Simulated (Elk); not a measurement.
# MgI2: what the settings do to the optical spectrum

How far do the settings move the optical read-outs of MgI2? The cell comes from an older database entry, whose edges can differ from later determinations, mostly by under a per cent.

Calculated with Elk 11.2.3 (patched build); DFT, PBE, all-electron APW+lo, Dirac cores, scalar-relativistic bands, independent-particle optical response without local fields.

The database entry behind the starting cell has ideal inner coordinates that were not refined, so it need not match the best structure at ambient conditions.

### 1. The structure

The structure is trigonal, space group P-3m1 (No. 164). The conventional cell has a = 4.140 Å, b = 4.140 Å, c = 6.880 Å, α = 90.00°, β = 90.00°, γ = 120.00°. I has 3 Mg at 2.94 Å nearest. Nearest to Mg lie 6 I at 2.94 Å. Farther neighbours and most contacts between anions are not listed.

### 2. Ground state

First the ground state: is it a metal or has it a gap?

This step: DFT, PBE, all-electron APW+lo, Dirac cores, scalar-relativistic bands, ground state (Elk 11.2.3 (patched build)).

File elk.in:

```
tasks
  0
  120

xctype
  20

nempty
  14

lorbcnd
  .true.

rgkmax
  7.0

swidth
  0.0018375

maxscl
  100

epsengy
  1e-05

sppath
  './'

avec
  7.823466155986 0.000000000000 0.000000000000
  -3.911733077993 6.775320436732 0.000000000000
  0.000000000000 0.000000000000 13.001315737425

atoms
  2
  'I.in'
  2
  0.666666666667 0.333333333333 0.750000000000   0.000 0.000 0.000
  0.333333333333 0.666666666667 0.250000000000   0.000 0.000 0.000
  'Mg.in'
  1
  0.000000000000 0.000000000000 0.000000000000   0.000 0.000 0.000

ngridk
  9 9 5
```

Run with:

```bash
$ OMP_NUM_THREADS=4 elk
```

Numbers of over 12 decimals in the logs are rounded to 6 here.

The log of the run:

```text
┌─────────────────────────┐
│ Elk code version 11.2.3 │
└─────────────────────────┘

All units are atomic (Hartree, Bohr, etc.)

┌─────────────────────────────────────────────────┐
│ Ground-state run starting from atomic densities │
└─────────────────────────────────────────────────┘

Lattice vectors :
   7.823466156       0.000000000       0.000000000
  -3.911733078       6.775320437       0.000000000
   0.000000000       0.000000000       13.00131574

Reciprocal lattice vectors :
  0.8031204049      0.4636817820      -0.000000000
[...]
muffin-tins (core leakage)
  species : 1 (I)
[...]
atom 2                    :    50.97573455     (  0.2008870072E-03)
  species : 2 (Mg)
   atom 1                    :    10.38272247     ( -0.9828258740E-07)
 total in muffin-tins        :    112.3341916
 total calculated charge     :    117.9995097
 total charge                :    118.0000000
 error                       :   0.4902822306E-03

┌──────────────────────────────┐
│ Self-consistent loop stopped │
└──────────────────────────────┘

Warning : core states of species 1 leak from the muffin-tin :   0.2008870072E-03

Wrote STATE.OUT
[key lines of the parts left out:]
total energy                :     -14438.579585783
```

Run time: 21 s. Hardware: 4 threads of Arm Neoverse V2, shared host; peak memory 0.18 GiB; 73 s of CPU time.

This step gave:

| Quantity | Value |
| --- | --- |
| total energy | -14439 Ha |
| Fermi energy | 3.312 eV |
| DOS at the Fermi level | 1.99e-9 states/eV/cell |
| gap on the k-mesh | 3.467 eV |
| direct gap on the mesh | 3.646 eV |

There is a gap, 3.47 eV on this mesh (points off the mesh can give less), so no carriers' term is needed.

### 3. Independent particles

The spectrum is a sum over vertical transitions between filled and empty bands at the fixed density, so many empty bands are needed.

This step: DFT, PBE, all-electron APW+lo, Dirac cores, scalar-relativistic bands, independent-particle optical response without local fields (Elk 11.2.3 (patched build)).

elk.in: that of step 2 with these lines changed.

```diff
@@ -1,4 +1,7 @@
 tasks
-  0
-  120
+  121
+
+optcomp
+  1 1
+  3 3
 
@@ -17,9 +20,7 @@
 swidth
-  0.0018375
+  0.0073499
 
-maxscl
-  100
-
-epsengy
-  1e-05
+wplot
+  400 100 0
+  0.0 0.80849
```

Run with:

```bash
$ OMP_NUM_THREADS=4 elk
```

The log of the run:

```text
┌─────────────────────────────────┐
│ Elk code version 11.2.3 started │
└─────────────────────────────────┘

Info(readinput): the functional depends on the density's gradient
 muffin-tin radial points multiplied by    2.00000
 (not where nrmtscf is given)

┌────────────────────┐
│ Current task : 121 │
└────────────────────┘

Info(dielectric):
 dielectric tensor written to EPSILON_ij.OUT
 optical conductivity written to SIGMA_ij.OUT
 for components
  i = 1, j = 1
  i = 3, j = 3

┌──────────────────┐
│ Elk code stopped │
└──────────────────┘
```

The job ended after 2.7 s (4 threads; peak memory 0.05 GiB; 11 s of CPU time).

Read-outs, printed or worked out from the files:

- electronic dielectric constant ε∞, mean over x, y and z (by symmetry where fewer were run): 4.943
- main peak of Im epsilon, first axis: 6.480 eV
- centre of weight of the strongest loss peak in the window: 17.07 eV

Values under the direct gap are tails of Lorentzian lines. The Im ε by photon energy; read off at these points:

```
photon energy (eV)   E ∥ x   E ∥ z
               0.0       0       0
               1.0  0.0431  0.0402
               2.0   0.107  0.0991
               3.0   0.264   0.239
               4.0    1.43    1.22
               5.0    6.77    4.58
               6.0    7.33    9.84
               6.2    8.12    10.4
               6.5    8.64    9.87
               7.0    8.29    8.71
               8.0    5.94    6.56
               9.0    3.03    2.77
              10.0    2.29    2.03
              11.0    1.53    1.45
              12.0    1.07    1.15
              13.0   0.854   0.890
              14.0   0.628   0.656
              15.0   0.592   0.578
              16.0   0.451   0.424
              17.0   0.378   0.398
              18.0   0.314   0.305
              19.0   0.275   0.269
              20.0   0.196   0.213
              21.0   0.193   0.190
```

The Im ε (E ∥ x) has its highest peak at 6.49 eV. 

### 4. RPA with local fields

Local fields let the induced charge screen the field inside the cell, which as a rule lowers ε, most along directions where the density is uneven.

This step: DFT, PBE, all-electron APW+lo, Dirac cores, scalar-relativistic bands, RPA, optical limit (Elk 11.2.3 (patched build)).

elk.in: that of step 3 with these lines changed.

```diff
@@ -1,3 +1,9 @@
 tasks
-  121
+  320
+
+fxctype
+  1
+
+gmaxrf
+  2.2
```

Run with:

```bash
$ OMP_NUM_THREADS=4 elk
```

The log of the run:

```text
┌─────────────────────────────────┐
│ Elk code version 11.2.3 started │
└─────────────────────────────────┘

Info(readinput): the functional depends on the density's gradient
 muffin-tin radial points multiplied by    2.00000
 (not where nrmtscf is given)

┌────────────────────┐
│ Current task : 320 │
└────────────────────┘
```

The job ended after 18 min (4 threads; peak memory 0.17 GiB).

The run was cut off at its time limit.

### 5. ALDA kernel

The adiabatic LDA kernel adds short-range exchange and correlation to the response; in crystals it binds no excitons.

This step: DFT, PBE, all-electron APW+lo, Dirac cores, scalar-relativistic bands, linear-response TDDFT with the ALDA kernel, optical limit (Elk 11.2.3 (patched build)).

elk.in: that of step 4 with these lines changed.

```diff
@@ -4,3 +4,3 @@
 fxctype
-  1
+  3
```

Run with:

```bash
$ OMP_NUM_THREADS=4 elk
```

The log of the run:

```text
┌─────────────────────────────────┐
│ Elk code version 11.2.3 started │
└─────────────────────────────────┘

Info(readinput): the functional depends on the density's gradient
 muffin-tin radial points multiplied by    2.00000
 (not where nrmtscf is given)

Info(elk): several copies of Elk may be running in this path
(this could be intentional, or result from a previous crash,
 or arise from an incorrect MPI compilation)

┌────────────────────┐
│ Current task : 320 │
└────────────────────┘

Info(tddftlr):
 Dielectric tensor written to EPSILON_TDDFT_ij.OUT
 Inverse written to EPSINV_TDDFT_ij.OUT
 Macroscopic part written to EPSM_TDDFT_ij.OUT
 for components
  i = 1, j = 1
  i = 3, j = 3

 Faraday angle parameters Δδ and Δβ written to FARADAY.OUT
 MOKE Kerr angle written to KERR_TDDFT.OUT
 Magnetic linear dichroism (MLD) spectrum written to MLD.OUT

 Note that the q-vector is zero and therefore the head of the
 tensor is a 3 × 3 matrix and the wings are 3 × ngrf matrices

┌──────────────────┐
│ Elk code stopped │
└──────────────────┘
```

Elapsed: 17 min, on 4 threads; peak memory 0.48 GiB; 66 min of CPU time.

Read-outs, printed or worked out from the files:

| Item | Value |
| --- | --- |
| electronic dielectric constant ε∞, mean over x, y and z (by symmetry where fewer were run) | 4.310 |
| main peak of Im epsilon, first axis | 6.317 eV |
| centre of weight of the strongest loss peak in the window | 16.31 eV |

The runs together, line E ∥ x. Table of Im ε, E ∥ x by photon energy; read off at these points:

```
photon energy (eV)  base run  ALDA kernel
               0.0         0            -
               1.0    0.0431       0.0371
               2.0     0.107       0.0926
               3.0     0.264        0.232
               4.0      1.43         1.34
               5.0      6.77         5.76
               6.0      7.33         6.42
               6.3      8.45         6.92
               6.5      8.64         6.81
               7.0      8.29         6.06
               8.0      5.94         5.20
               9.0      3.03         2.84
              10.0      2.29         2.20
              11.0      1.53         1.65
              12.0      1.07         1.18
              13.0     0.854        0.922
              14.0     0.628        0.634
              15.0     0.592        0.549
              16.0     0.451        0.497
              17.0     0.378        0.398
              18.0     0.314        0.362
              19.0     0.275        0.347
              20.0     0.196        0.249
              21.0     0.193        0.235
```

ε∞ goes from 4.94 to 4.31, the main peak goes from 6.48 to 6.32 eV and the centre of weight of the strongest loss peak goes from 17.1 to 16.3 eV, at 44 times the base run's time with the bands' step included (this step alone took 17 min, against 2.7 s).

### 6. What came out

- electronic dielectric constant ε∞, mean over x, y and z (by symmetry where fewer were run) (independent particles): 4.94
- main peak of Im epsilon, first axis: 6.48 eV
- centre of weight of the strongest loss peak in the window, first axis: 17.1 eV

**Reading.** ε∞ moves in “ALDA kernel, local fields included” (-13 %). On the mesh the gap is 3.47 eV and the least direct gap 3.65 eV, so on this mesh the band edges lie at different points. In the base spectrum excitons and phonon-assisted transitions are missing, and so are local fields; PBE gaps are as a rule too small, which pulls the onset down and ε∞ up. Spin-orbit coupling is left out although heavy atoms are present. The sum runs over mesh points, so small or evenly spaced maxima can still be ripples of the mesh. Besides steps told in other documents, this task had 1 step that ran out of time; those not told in a step above aren't shown.

[Machine, clock and banner lines and Python warnings are left out of the logs.]

[Logs are printed without paths, hosts, clocks, repeated set-up lines and the standing remarks that a program may print on its own settings, such as how far it seeks lower states.]

[Hosts, paths, dates, database ids (printed as entryN), source tags and the programs' standing remarks are cut or masked in the printed files.]
